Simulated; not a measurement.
# Locating the muon in PbF2

The database entry behind the starting cell differs from later determinations by our own check (0.1 to 0.3 % short, probably kX units), so it need not match the best structure at ambient conditions.

Positive muons stop in PbF2. The zero-field polarisation below is simulated for a site relaxed by PBE, from the dipoles of the nearest spin-1/2 nuclei alone.

Zero field, powder, muon with the nuclei of the cluster table alone, static positions. Table of muon polarisation, P(t) by time:

```tsv
time (μs)	muon polarisation, P(t)
0.0	1.000
0.5	0.552
1.0	0.153
1.5	0.521
2.0	0.696
2.5	0.375
3.0	0.382
3.5	0.531
4.0	0.287
4.5	0.328
5.0	0.836
5.5	0.741
6.0	0.183
6.5	0.376
7.0	0.901
7.5	0.644
8.0	0.221
8.5	0.408
9.0	0.519
9.5	0.322
10.0	0.502
10.5	0.703
11.0	0.322
11.5	0.220
12.0	0.815
12.5	0.911
13.0	0.301
13.5	0.242
14.0	0.682
14.5	0.589
15.0	0.311
```

**Question.** Which nuclei are coupled to the muon, and how far away are they?

The cluster is ¹⁹F at 1.14 Å and ¹⁹F at 1.15 Å. The muon's nearest atoms: F 1.14 Å, F 1.15 Å, Pb 2.38 Å, Pb 2.38 Å. Other geometries may fit nearly as well.

Wall times in the study that this comes from, which may hold more runs than are used here (relaxation of atoms and fields at the nuclei, HPb4F8, 13 atoms, k-mesh 2×2×2, cutoff 420 eV), all on 2 threads of Arm Neoverse V2, shared host:

| level | charge | runs | wall time |
| --- | --- | --- | --- |
| PBE | +1 | 2 | 16 to 56 s each |
| PBE, spin-polarised | 0 | 2 | 38 to 43 s each |

[Logs are printed without paths, hosts, clocks, repeated set-up lines and the standing remarks that a program may print on its own settings, such as how far it seeks lower states.]

[Hosts, paths, dates, database ids (printed as entryN), source tags and the programs' standing remarks are cut or masked in the printed files.]
